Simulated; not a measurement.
## Dielectric function and optical constants of CdO (Monteponite)

What colour and refractive index does CdO (Monteponite) have at this level of theory?

Main program and level: unnamed code; DFT, PBE, plane-wave PAW, default files, scalar-relativistic, independent-particle optical response without local fields.

### Step 1. The structure

The structure is cubic, space group Fm-3m (No. 225). Conventional cell: a = 4.699 Å, b = 4.699 Å, c = 4.699 Å, α = 90.00°, β = 90.00°, γ = 90.00°. Nearest to Cd lie 6 O at 2.35 Å. Nearest to O lie 6 Cd at 2.35 Å. Farther neighbours and most contacts between anions are not listed.

As a file:

```cif
data_structure
_symmetry_space_group_name_H-M 'P 1'
_symmetry_Int_Tables_number 1
_cell_length_a 3.3227
_cell_length_b 3.3227
_cell_length_c 3.3227
_cell_angle_alpha 60.000
_cell_angle_beta 60.000
_cell_angle_gamma 60.000
_cell_volume 25.94
loop_
_atom_site_label
_atom_site_type_symbol
_atom_site_fract_x
_atom_site_fract_y
_atom_site_fract_z
_atom_site_occupancy
Cd1 Cd 0.00000 0.00000 0.00000 1
O2 O 0.50000 0.50000 0.50000 1
```

### Step 2. Ground state and bands

First the ground state: is it a metal or has it a gap?

This step: DFT, PBE, plane-wave PAW, default files, scalar-relativistic, ground state.

Input file input.yaml:

```yaml
crystal:
  lattice:
    - [0.0, 2.3495, 2.3495]
    - [2.3495, 0.0, 2.3495]
    - [2.3495, 2.3495, 0.0]
  atoms:
    - { symbol: Cd, position: [0.0, 0.0, 0.0] }
    - { symbol: O, position: [0.5, 0.5, 0.5] }
kpoints:
  mp_grid: { grid: [8, 8, 8] }
  band_path:
    path:
      - [[0.0, 0.0, 0.0], [0.5, 0.0, 0.5], [0.5, 0.25, 0.75], [0.375, 0.375, 0.75], [0.0, 0.0, 0.0], [0.5, 0.5, 0.5], [0.625, 0.25, 0.625], [0.5, 0.25, 0.75], [0.5, 0.5, 0.5], [0.375, 0.375, 0.75]]
      - [[0.625, 0.25, 0.625], [0.5, 0.0, 0.5]]
    npoints: 6
scf:
  occupations: { method: fermi_dirac, width: 0.05 }
  n_extra_bands: 6
hamiltonian:
  xc: pbe
  pseudopotentials: { kind: paw }
output:
  forces: true
  stress: true
  populations: true
  write_bands: true
  write_density: true
  write_potential: true
  elf: true
  volumetric_format: npy
```

On the command line:

```sh
> dft run input.yaml --threads 4 --pin off --max-ram 8192MiB --backend cpu --events-out ev --progress --plain --runs-dir out
```

Numbers of over 12 decimals in the logs are rounded to 6 here.

Output:

```text
scf.n_extra_bands = 6 over 13 filled bands (N_el = 26.0): the run solves 19 bands
Engine: dft, aarch64-unknown-linux-gnu
Pseudopotentials: kind: paw
Pseudopotential: Cd, paw, valence charge 20, recommended cutoff 420 eV (normal), Cd.paw
Pseudopotential: O, paw, valence charge 6, recommended cutoff 420 eV (normal), O.paw
Functional definition: PBE
  parameter kappa = 0.804
  parameter beta = 0.066725
  exchange = pbe_x(kappa = kappa, mu = beta*pi^2/3)
  correlation = pbe_c(beta = beta)
Crystal: 2 atoms, lattice volume = 25.939 Å³
Basis set: ecut = 420 eV, 531 PW (Γ), exchange–correlation on 48×48×48 points (8 copies of the dense FFT grid, shifted against one another)
Bands: 19, of which v1, the nominal top of the filled ones, is band 13 counted from 1 (12 counted from 0)
Symmetry: 48 space group operations
Space group: Fm-3m (ITA 225), of the structure as read, at distance tolerance 3.0e-5 Å
k-points: 29 of 512
Non-local potential: Cd, projectors of the file, l = 0: 3, l = 1: 2, l = 2: 2, l = 3: 1
Non-local potential: O, projectors of the file, l = 0: 2, l = 1: 2, l = 2: 1
PAW form: soft (Blöchl's): semilocal exchange-correlation on the pseudo side does not see the compensation charge
PAW one-centre angular grid: Cd, 590 points (default); XC on 64 Gauss nodes
PAW one-centre angular grid: O, 110 points (default); XC on 64 Gauss nodes
Initial density: superposition of atomic densities (neutral atoms: chi_scale 0, normalization atom), corrected by the library's trained network
Initial wavefunctions: pseudopotential atomic-orbital guess
Functional: x = pbe(κ = 0.804, μ = 0.219515), c = pbe(β = 0.066725)
SCF iter   1: F=—  HF=-8821.420413 eV  |F-HF|=—  |Δ(HF+E_count)|=         —  Δρ=1.02e-3  dr2=1.36e-4  ethr=1.77e-3  ⟨swp⟩=5.1  Hψ=2426  notcnv=0  defer=2
preconditioner: auto → none  [insulator: Δε(μ)=0.957 eV  Ē_g=18.590 eV  σ=0.050 eV  W_gap=0.95  n_scr=14 (ndim 8)  ℏωp=30.9 eV  f_vac=0.000  D(μ)=0.08/eV (n_scr^D=0)  ε∞_Penn≈3.8]
SCF iter   2: F=—  HF=-8821.420718 eV  |F-HF|=—  |Δ(HF+E_count)|=   3.05e-4  Δρ=3.50e-4  dr2=7.49e-6  ethr=5.23e-7  ⟨swp⟩=2.7  Hψ=1110  notcnv=0  defer=15
SCF iter   3: F=—  HF=-8821.420779 eV  |F-HF|=—  |Δ(HF+E_count)|=   6.13e-5  Δρ=1.46e-4  dr2=1.32e-6  ethr=2.88e-8  ⟨swp⟩=2.2  Hψ=756  notcnv=0  defer=15
iter 4 did not close the SCF: its close was put off for the readings that it lacked (scf_convergence_deferred on its scf_iter line)
SCF iter   4: F=-8821.420786 eV  HF=-8821.420786 eV  |F-HF|=2.55e-8  |Δ(HF+E_count)|=   7.02e-6  Δρ=1.24e-5  dr2=1.65e-8  ethr=5.06e-9  ⟨swp⟩=2.0  Hψ=770  notcnv=0  defer=15
iter 5 did not close the SCF: its close was put off for the readings that it lacked (scf_convergence_deferred on its scf_iter line)
SCF iter   5: F=-8821.420786 eV  HF=-8821.420786 eV  |F-HF|=2.47e-10  |Δ(HF+E_count)|=   3.12e-8  Δρ=2.18e-6  dr2=6.41e-10  ethr=6.35e-11  ⟨swp⟩=2.0  Hψ=770  notcnv=0  defer=15
SCF iter   6: F=-8821.420786 eV  HF=-8821.420786 eV  |F-HF|=7.28e-12  |Δ(HF+E_count)|=  5.09e-10  Δρ=3.29e-7  dr2=2.44e-11  ethr=2.47e-12  ⟨swp⟩=6.4  Hψ=2643  notcnv=0
SCF 1 converged in 6 iterations: F = -8821.420786 eV  dr2 = 2.44e-11
  greatest PAW one-centre occupation: 1.000 electrons in one spin orbital (limit 2), on the Cd atom at site 0 (counted from 0), in its partial waves of l = 1
NSCF: frozen V_eff on 62 k-points
SCF converged after 6 iterations
Free energy (F): -8821.420786 eV
Harris-Foulkes:  -8821.420786 eV  (|F-HF|=7.28e-12)
Internal energy: -8821.419857 eV  (E = F + TS)
E sigma→0 (E₀):  -8821.420321 eV
Entropy (-TS):   -0.000930 eV (-0.465 meV/atom)
Fermi energy:    12.837312 eV
--- Per-component energies (eV) ---
  E_band       = -351.881286
  E_kinetic    = 680.115859
  E_local      = -3035.234671  (includes V_loc(G=0)·N_el)
  E_nonlocal   = 83.876114
  E_hartree    = 1406.905477
  E_xc         = -250.367750
  E_vxc        = -315.648696  (∫ρ·V_xc dr)
  E_paw        = -4243.117199  (= ΣΔE_a)
  E_vpaw       = -578.803139  (= ΣTr[D̂ρ^β])
  E_aug_tail   = 0.002387  (compensation charges beyond the density's cutoff)
  E_ewald      = -3463.600073
  E_smearing   = -0.000930  (= −TS)
  E_closure    = -0.000000  (closes the sum)
  Σ components = -8821.420786   (vs F -8821.420786, Δ=0.00e0)
--- Forces (eV/Å), atoms counted from 1 ---
  atom   1  Cd    -0.00000000    -0.00000000    -0.00000000
  atom   2  O      0.00000000    -0.00000000    -0.00000000
  max |Σ_I F_I| component: 2.04e-29 eV/Å
--- Stress (GPa, compression-positive) ---
        6.097374      -0.000000       0.000000
       -0.000000       6.097374       0.000000
        0.000000       0.000000       6.097374
  P = ⅓ Tr σ = 6.0974 GPa (60.974 kbar)
--- Band table (eV; the first three rows and the last of 29) ---
  k-point 0: bands = [... 9 lower, 6.2992, 11.3329, 11.3329, 11.3329, 12.2870, 27.2139, 29.7350, 29.7350, ... 2 higher]
  k-point 1: bands = [... 9 lower, 6.2109, 10.2068, 11.5472, 11.5472, 13.6476, 25.6571, 28.5066, 28.5066, ... 2 higher]
  k-point 2: bands = [... 9 lower, 6.2997, 9.2504, 12.0364, 12.0364, 15.3269, 22.8906, 26.5741, 26.5741, ... 2 higher]
  k-point 28: bands = [... 9 lower, 6.8915, 9.7070, 9.7070, 10.8278, 18.7201, 21.6121, 21.6121, 23.4543, ... 2 higher]
--- Löwdin populations: 2 sites ---
  site symbol       q [e]
     0     Cd     18.6442
     1      O      7.1768
  spilling = 0.006884 (of n_electrons = 26.000000)
```

It took 0.65 s on 4 threads of Arm Neoverse V1, shared host; peak memory 0.28 GiB.

Numbers from this step:

```
free energy         : -8821.4208 eV
Fermi energy        : 12.84 eV
electrons           : 26
symmetry operations : 48
pressure            : 6.097 GPa
volume              : 25.94 Å³
gap on the path     : 0 eV
```

There are states at the Fermi level within the smearing, so the occupations stay smeared and the carriers get a Drude term. The cell is left with a pressure of 6.1 GPa, as it stands unrelaxed at this level.

The electronic bands at the labelled points (eV, zero at the Fermi level; # counts the bands kept):

```csv
point,#5,#6,#7,#8,#9,#10,#11,#12
Γ,-6.54,-1.50,-1.50,-1.50,-0.55,14.38,16.90,16.90
halfway,-6.41,-3.00,-1.79,-1.79,3.45,10.61,12.01,13.57
X,-5.84,-4.46,-2.46,-2.46,3.78,8.38,11.10,13.16
halfway,-5.93,-3.94,-2.61,-2.20,4.67,8.42,9.83,12.04
W,-5.95,-3.13,-3.13,-2.01,5.88,8.78,8.78,10.62
halfway,-6.03,-3.42,-2.99,-1.70,5.60,8.55,8.63,11.63
K,-6.13,-3.53,-3.02,-1.41,5.32,8.47,8.48,12.77
halfway,-6.31,-3.44,-1.84,-0.33,3.54,10.27,10.28,13.63
Γ,-6.54,-1.50,-1.50,-1.50,-0.55,14.38,16.90,16.90
halfway,-6.54,-3.59,-0.80,-0.80,2.49,10.05,13.74,13.74
L,-6.29,-3.94,-0.14,-0.14,4.30,7.18,11.74,11.74
halfway,-6.29,-3.83,-1.47,-0.56,5.79,6.73,9.96,12.21
U,-6.13,-3.53,-3.02,-1.41,5.32,8.47,8.48,12.77
halfway,-6.03,-3.42,-2.99,-1.70,5.60,8.55,8.63,11.63
W,-5.95,-3.13,-3.13,-2.01,5.88,8.78,8.78,10.62
halfway,-6.28,-3.78,-1.72,-0.77,6.23,6.57,9.74,12.02
L,-6.29,-3.94,-0.14,-0.14,4.30,7.18,11.74,11.74
halfway,-6.29,-3.83,-1.47,-0.56,5.79,6.73,9.96,12.21
K,-6.13,-3.53,-3.02,-1.41,5.32,8.47,8.48,12.77
jump to U,-6.13,-3.53,-3.02,-1.41,5.32,8.47,8.48,12.77
halfway,-5.94,-4.16,-2.65,-2.14,4.23,8.39,10.13,13.04
X,-5.84,-4.46,-2.46,-2.46,3.78,8.38,11.10,13.16
```

Electrostatic potential energy in the ac plane of the conventional cell at fractional y = 0.000, with atoms of Cd and O within 0.2 Å of it. With pseudopotentials it is smooth inside the atoms' cores, unlike the true potential.

Values in eV, 14 rows by 14 columns, each cell a mean:
```
-18 -13  -5   9  15  -3 -26 -29 -19  11  13   2 -10 -16
-11  -8   1  12  15  13  -3  -8   6  16  15   8  -4 -10
  0   4  11  14  16  15  15  14  15  16  15  13   8   2
 13  14  15  15  14  12   9   8  10  14  15  15  15  13
  8  14  16  15  11   1  -5  -7  -3   6  14  16  16  11
-23  -8  14  14   4  -8 -13 -14 -11  -3  10  15   6 -19
-30 -23   8  13   0 -11 -18 -21 -14  -7   8  14  -8 -29
-29 -19  11  13   2 -10 -16 -18 -13  -5   9  15  -3 -26
 -8   6  16  15   8  -4 -10 -11  -8   1  12  15  13  -3
 14  15  16  15  13   8   2   0   4  11  14  16  15  15
  8  10  14  15  15  15  13  13  14  15  15  14  12   9
 -7  -3   6  14  16  16  11   8  14  16  15  11   1  -5
-14 -11  -3  10  15   6 -19 -23  -8  14  14   4  -8 -13
-21 -14  -7   8  14  -8 -29 -30 -23   8  13   0 -11 -18
```

ELF in the ac plane of the conventional cell at fractional y = 0.000, with atoms of Cd and O within 0.2 Å of it. It is the smooth field of the valence electrons, not physical close to the nuclei.

Values, 14 rows by 14 columns, each cell a mean:
```
0.76 0.59 0.36 0.14 0.43 0.78 0.69 0.61 0.78 0.67 0.20 0.23 0.48 0.70
0.51 0.42 0.25 0.12 0.32 0.67 0.78 0.79 0.76 0.51 0.16 0.16 0.34 0.48
0.24 0.19 0.12 0.08 0.15 0.32 0.43 0.44 0.37 0.22 0.09 0.10 0.16 0.23
0.21 0.18 0.13 0.08 0.08 0.12 0.14 0.15 0.13 0.10 0.07 0.09 0.16 0.20
0.69 0.61 0.38 0.13 0.12 0.25 0.36 0.39 0.31 0.18 0.10 0.22 0.51 0.67
0.75 0.79 0.61 0.18 0.19 0.42 0.59 0.64 0.52 0.31 0.13 0.37 0.76 0.78
0.46 0.75 0.69 0.21 0.24 0.51 0.76 0.85 0.64 0.39 0.15 0.44 0.79 0.61
0.61 0.78 0.67 0.20 0.23 0.48 0.70 0.76 0.59 0.36 0.14 0.43 0.78 0.69
0.79 0.76 0.51 0.16 0.16 0.34 0.48 0.51 0.42 0.25 0.12 0.32 0.67 0.78
0.44 0.37 0.22 0.09 0.10 0.16 0.23 0.24 0.19 0.12 0.08 0.15 0.32 0.43
0.15 0.13 0.10 0.07 0.09 0.16 0.20 0.21 0.18 0.13 0.08 0.08 0.12 0.14
0.39 0.31 0.18 0.10 0.22 0.51 0.67 0.69 0.61 0.38 0.13 0.12 0.25 0.36
0.64 0.52 0.31 0.13 0.37 0.76 0.78 0.75 0.79 0.61 0.18 0.19 0.42 0.59
0.85 0.64 0.39 0.15 0.44 0.79 0.61 0.46 0.75 0.69 0.21 0.24 0.51 0.76
```

### Step 3. Spectrum

The spectrum is a sum over vertical transitions between filled and empty bands at the fixed density, so many empty bands are needed.

This step: DFT, PBE, plane-wave PAW, default files, scalar-relativistic, independent-particle optical response without local fields.

input.yaml, the sections that differ from step 2:

```yaml
kpoints:
  mp_grid: { grid: [11, 11, 11] }
scf:
  occupations: { method: fermi_dirac, width: 0.05 }
output:
  optics:
    e_range: [0, 22]
    de: 0.05
    sigma: 0.15
    drude_damping: 0.1
    nscf_kmesh: { grid: [18, 18, 18] }
    bands: { spectra_wanted_up_to: 22 }
# crystal, hamiltonian: as in step 2
```

Output:

```text
[...]
Crystal: 2 atoms, lattice volume = 25.939 Å³
Basis set: ecut = 420 eV, 531 PW (Γ)
Bands: 17, of which v1, the nominal top of the filled ones, is band 13 counted from 1 (12 counted from 0)
[... 1 set-up line as in the run before ...]
[...]
k-points: 56 of 1331
[...]
SCF iter   1: F=—  HF=-8821.419558 eV  |F-HF|=—  |Δ(HF+E_count)|=         —  Δρ=1.10e-3  dr2=1.72e-4  ethr=1.77e-3  ⟨swp⟩=5.2  Hψ=4285  notcnv=0
[...]
SCF iter   7: F=-8821.419975 eV  HF=-8821.419975 eV  |F-HF|=1.82e-12  |Δ(HF+E_count)|=  3.64e-12  Δρ=1.63e-8  dr2=5.65e-14  ethr=1.00e-12  ⟨swp⟩=2.1  Hψ=1908  notcnv=0
SCF 1 converged in 7 iterations: F = -8821.419975 eV  dr2 = 5.65e-14
[...]
NSCF: frozen V_eff on 195 k-points
output.optics: what the bands over the 31 summed would add to eps1, eps2 and the energy-loss function is held between a lower and an upper bound (6 Lanczos steps). eps1, eps2 and their loss function (loss_summed_bands) are given on every row as the summed bands alone make them. Along an axis, on a row where the two bounds hold the loss function to about 1 % of the greater of itself and 0.5 % of |1/eps|, its cell (loss_completed) is given, with the completed eps1 and eps2 that it is formed of (a cell that is left empty reads nan in the table and null in the record). The two bounds hold it so along every axis on all 440 rows up to 22.000 eV. [rest of the remark cut]
SCF converged after 7 iterations
Free energy (F): -8821.419975 eV
[...]
Internal energy: -8821.419537 eV  (E = F + TS)
E sigma→0 (E₀):  -8821.419756 eV
Entropy (-TS):   -0.000438 eV (-0.219 meV/atom)
Fermi energy:    12.868956 eV
[...]
--- Band table (eV; the first three rows and the last of 56) ---
  k-point 0: bands = [... 9 lower, 6.3000, 11.3351, 11.3351, 11.3351, 12.2879, 27.2145, 29.7354, 29.7354]
  k-point 1: bands = [... 9 lower, 6.2415, 10.5632, 11.4522, 11.4522, 13.1822, 26.3476, 28.9756, 29.0014]
  k-point 2: bands = [... 9 lower, 6.2195, 9.6939, 11.7550, 11.7550, 14.4327, 24.3794, 27.6144, 27.6144]
  k-point 55: bands = [... 9 lower, 6.8419, 9.6227, 9.7575, 11.0163, 18.7216, 21.4083, 21.5144, 23.8532]
```

It took 26 s on 4 threads; peak memory 1.1 GiB.

This step gave:

| Item | Value |
| --- | --- |
| main peak of the optical conductivity above 1 eV, first axis | 11.62 eV |
| Drude plasma energy, first axis | 0.9469 eV |
| bands summed | 31 |
| spectra valid up to | 37.24 eV |
| program's estimate of the k-sum error in Im epsilon | 0.02 % |
| electrons in the f-sum | 14.49 |

The Im ε, any direction has structure finer than the step of the table below, so its rows give means over 1 eV, whole bins alone (the curve runs from 0.3 to 22 eV). Peaks (eV: height): 4.5: 4.86, 6.4: 6.61, 8.3: 4.30, 11.6: 5.27, 12.9: 4.10.

Table of Im ε, any direction by photon energy; means over each step:

```csv
photon energy (eV),"Im ε, any direction"
1,0.333
2,2.58
3,3.54
4,4.16
5,3.92
6,3.99
7,3.91
8,3.40
9,3.30
10,2.11
11,2.97
12,4.14
13,3.31
14,1.87
15,1.56
16,1.18
17,1.03
18,1.11
19,1.32
20,0.718
21,0.531
```

Table of Re ε, any direction by photon energy:

photon energy (eV), Re ε, any direction and a bar from the least value:
```
      0.5       3.21 #############
      1.0       6.33 ########################
      1.5       8.17 ##############################
      2.0       7.25 ###########################
      2.5       6.67 #########################
      3.0       6.12 #######################
      3.5       5.59 #####################
      4.0       5.20 ####################
      4.5       4.33 #################
      5.0       3.26 #############
      5.5       3.48 ##############
      6.0       4.60 ##################
      6.5       2.57 ###########
      7.0       1.13 ######
      7.5       2.24 ##########
      8.0       3.11 #############
      8.5       1.87 #########
      9.0       0.90 #####
      9.5       1.17 ######
     10.0       2.08 #########
     10.5       2.59 ###########
     11.0       2.13 ##########
     11.5       3.30 ##############
     12.0       0.49 ####
     12.5       0.56 ####
     13.0      -0.09 ##
     13.5      -0.70 
     14.0      -0.02 ##
     14.5       0.18 ###
     15.0      -0.04 ##
     15.5       0.18 ###
     16.0       0.42 ####
     16.5       0.48 ####
     17.0       0.50 ####
     17.5       0.68 #####
     18.0       1.04 ######
     18.5       0.79 #####
     19.0       0.37 ####
     19.5       0.25 ###
     20.0       0.42 ####
     20.5       0.58 ####
     21.0       0.77 #####
     21.5       0.85 #####
     22.0       0.94 ######
```

The reflectivity at normal incidence, any direction has structure finer than the step of the table below, so its rows give means over 0.5 eV, whole bins alone (the curve runs from 0.3 to 22 eV). Peaks (eV: height): 1.55: 23.7, 6.45: 29.0, 8.50: 21.8, 11.75: 26.6, 13.15: 31.2, 14.70: 21.5, 19.30: 12.3.

Reflectivity at normal incidence, any direction against photon energy; means over each step:

photon energy (eV), reflectivity at normal incidence, any direction (%) and a bar:
```
      1.0       18.6 ##################
      1.5       23.1 ########################
      2.0       23.0 #######################
      2.5       22.5 #######################
      3.0       22.3 #######################
      3.5       22.0 ######################
      4.0       22.0 ######################
      4.5       22.9 #######################
      5.0       19.5 ####################
      5.5       17.0 #################
      6.0       19.3 ###################
      6.5       27.7 #############################
      7.0       20.7 #####################
      7.5       13.9 #############
      8.0       17.4 #################
      8.5       21.6 ######################
      9.0       20.5 #####################
      9.5       12.7 ############
     10.0       10.2 #########
     10.5       14.9 ##############
     11.0       14.2 ##############
     11.5       21.7 ######################
     12.0       25.1 ##########################
     12.5       21.4 ######################
     13.0       27.3 ############################
     13.5       28.9 ##############################
     14.0       19.8 ####################
     14.5       18.6 ###################
     15.0       19.1 ###################
     15.5       14.1 #############
     16.0       10.5 #########
     16.5        9.8 #########
     17.0        8.2 #######
     17.5        5.8 ####
     18.0        4.8 ###
     18.5        9.5 ########
     19.0       11.9 ###########
     19.5       11.4 ##########
     20.0        7.2 ######
     20.5        4.2 ##
     21.0        2.4 
     21.5        2.0
```

The refractive index n and extinction k by photon energy:

```csv
photon energy (eV),n,k
1,2.52,0.0186
2,2.74,0.489
3,2.57,0.693
4,2.43,0.832
5,2.04,0.944
6,2.25,0.678
7,1.57,1.16
8,1.96,0.844
9,1.50,1.16
10,1.56,0.602
11,1.66,0.796
12,1.50,1.33
13,1.41,1.44
14,0.929,0.942
15,0.870,0.895
16,0.919,0.650
17,0.905,0.561
18,1.11,0.430
19,0.942,0.717
20,0.784,0.440
21,0.919,0.279
22,0.999,0.249
```

Values under 1 per cm are given as 1. The absorption coefficient, any direction by photon energy:

```csv
photon energy (eV),"absorption coefficient, any direction (1/cm)"
1.00,1883
2.00,99112
3.00,2.1e5
4.00,3.4e5
5.00,4.8e5
6.00,4.1e5
7.00,8.2e5
8.00,6.8e5
9.00,1.1e6
10.00,6.1e5
11.00,8.9e5
12.00,1.6e6
13.00,1.9e6
14.00,1.3e6
15.00,1.4e6
16.00,1.1e6
17.00,9.7e5
18.00,7.9e5
19.00,1.4e6
20.00,8.9e5
21.00,5.9e5
22.00,5.6e5
```

At chosen wavelengths:

```csv
wavelength (nm),n,k,R (%),1/α
1550,2.36,0.038,16.4,3.2 µm
1064,2.64,0.018,20.3,4.6 µm
800,2.87,0.289,23.7,220 nm
633,2.75,0.478,23.0,105 nm
532,2.68,0.565,22.6,75 nm
450,2.61,0.649,22.4,55 nm
405,2.56,0.703,22.2,46 nm
```

A polished face would reflect 23 % of daylight and look grey (CIE x = 0.315, y = 0.331 under D65).

### Step 4. Summary of results

| Item | Value |
| --- | --- |
| gap on the path | 0 eV |
| main peak of the optical conductivity above 1 eV, first axis | 11.6 eV |
| Drude plasma energy, first axis | 0.947 eV |

**Reading.** At this level (PBE, independent particles) CdO is a metal with a Drude plasma energy of 0.9 eV; it reflects 23 % at 550 nm. Along x the bare Drude plasma energy is 0.9 eV; Re ε first rises through zero at 0.36 eV, far lower, because interband transitions screen the carriers. A polished face would reflect 23 % of daylight and look grey (CIE x = 0.315, y = 0.331 under D65). In the base run ε includes the program's bounded estimate of what the bands above those summed add. The carriers' damping of 0.1 eV is typed, not computed; at 0.8 eV the carriers give 96 % of Im ε along the first axis; the rest comes from the sum over bands, which at low energy also holds close bands and the noise of the mesh. The Fermi-Dirac width of 0.05 eV acts as an electron temperature of 580 K in the carriers' term.

[Logs are printed without paths, hosts, clocks, repeated set-up lines and the standing remarks that a program may print on its own settings, such as how far it seeks lower states.]

[Hosts, paths, dates, database ids (printed as entryN), source tags and the programs' standing remarks are cut or masked in the printed files.]
